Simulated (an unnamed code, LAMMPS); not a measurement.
**What do other settings change for Li+ TFSI- in vinylene carbonate at 300 K (112 atoms)?**

Density of this cell: 1.53 g/cm³. The cell holds 112 atoms: 2 N, 4 S, 38 O, 34 C, 12 F, 20 H and 2 Li. Its edges and angles: a = 11.585 Å, b = 11.585 Å, c = 11.585 Å, α = 90.0°, β = 90.0°, γ = 90.0°. 10 vinylene carbonate, 2 Li+, 2 TFSI- placed at random, at 1.53 g/cm³; overlaps pushed apart, then 10 ps at 550 K with Joung-Cheatham ions (J. Phys. Chem. B 112, 9020 (2008)); MMFF94 bonds, angles, torsions, charges and radii (Halgren, J. Comput. Chem. 17, 490 (1996)) in harmonic and 12-6 forms; charges of ions scaled by 0.8. Snapshot after 30 ps at 300 K and fixed volume.

Geometry: as in the input.

Reference run: Kohn-Sham DFT, PBE+D3(BJ), PAW (set soft_2), plane waves (unnamed code), cutoff 420 eV, Γ point, fermi-dirac smearing of 0.025 eV.

| Item | Value |
| --- | --- |
| r.m.s. force component | 1.544 eV/Å |
| pressure | 2.358 GPa |
| gap (highest filled to lowest empty level) | 3.767 eV |
| SCF cycles | 11 |
| time | 12 s on 4 threads of Intel Xeon Platinum 8488C (Sapphire Rapids), shared host |

**Question.** The same geometry is run again with each of these changes. How far do the results move, and how long does each run take?
- functional PBEsol+D3(BJ)
- functional r2SCAN+D3(BJ) (500 eV)
- cutoff 350 eV
- dispersion D3(BJ)+ATM
- support functions low
- cutoff 500 eV
- spin polarised
- k-mesh 2×2×2

Differences are against the plane-wave reference (Kohn-Sham DFT, PBE+D3(BJ), PAW (set soft_2), plane waves), whose r.m.s. force component is 1.54 eV/Å. Energies are set beside the reference only for runs with its functional, potentials and electron count. The program adds a Pulay correction for the finite basis to its stress, so pressure follows the cutoff otherwise than in a code without one. Times are for 4 threads of Intel Xeon Platinum 8488C (Sapphire Rapids), shared host. The reference's time includes ELF and grids, which some other runs skip.

| run | Δ force, r.m.s. (meV/Å) | share of r.m.s. force (%) | Δ energy (meV/atom) | Δ pressure (GPa) | Δ gap (eV) | cycles | time | host memory (GiB) |
| --- | --- | --- | --- | --- | --- | --- | --- | --- |
| reference | - | - | - | - | - | 11 | 12 s | 2.1 |
| functional PBEsol+D3(BJ) | 177 | 11.4 | - | -1.45 | -0.0137 | 11 | 12 s | 2.1 |
| functional r2SCAN+D3(BJ) (500 eV) | 275 | 17.8 | - | -2.62 | 0.412 | 11 | 34 s | 4.4 |
| cutoff 350 eV | 28.8 | 1.87 | 54.8 | 0.209 | 0.0039 | 11 | 9.6 s | 1.7 |
| dispersion D3(BJ)+ATM | 2.40 | 0.156 | - | 0.0439 | 0 | 11 | 13 s | 2.1 |
| support functions low | 4.44 | 0.288 | -5.60 | -0.022 | 0.0015 | 15 | 2.5 min | 4.2 |
| cutoff 500 eV | 2.30 | 0.149 | -3.58 | -0.0062 | -4.0e-4 | 11 | 16 s | 2.6 |
| spin polarised § | 0.016 | 0.001 | 0 | 0 | 0 | 14 | 17 s | 2.3 |
| k-mesh 2×2×2 | 0.91 | 0.059 | 0.119 | -0.0013 | -8.0e-4 | 11 | 1.8 min | 6.1 |

§ No starting moments were typed, so this run doesn't test for magnetism.

Among the changes of functional, dispersion, potentials or spin set against this reference that can be judged, functional r2SCAN+D3(BJ) (500 eV) moves the forces most, by 275 meV/Å r.m.s. (18 %). Left aside here: spin polarised (0.016 meV/Å). Among numerical settings the force difference runs from 0.91 meV/Å (k-mesh 2×2×2) to 29 meV/Å (cutoff 350 eV). At 112 atoms the run with support functions low takes roughly 12 times the time of plane waves (whose run also made extra analyses, so the like-for-like ratio is larger), in 15 SCF cycles against 11. Differences between support functions and plane waves include what basis error the plane-wave run still has. 

[Hosts, paths, dates, database ids (printed as entryN), source tags and the programs' standing remarks are cut or masked in the printed files.]

[The MMFF94 radii named for the starting cell were scaled by 0.96; in molecules described by MMFF94, hydrogen bound to N, O or S took a small fixed 12-6 site in their place.]
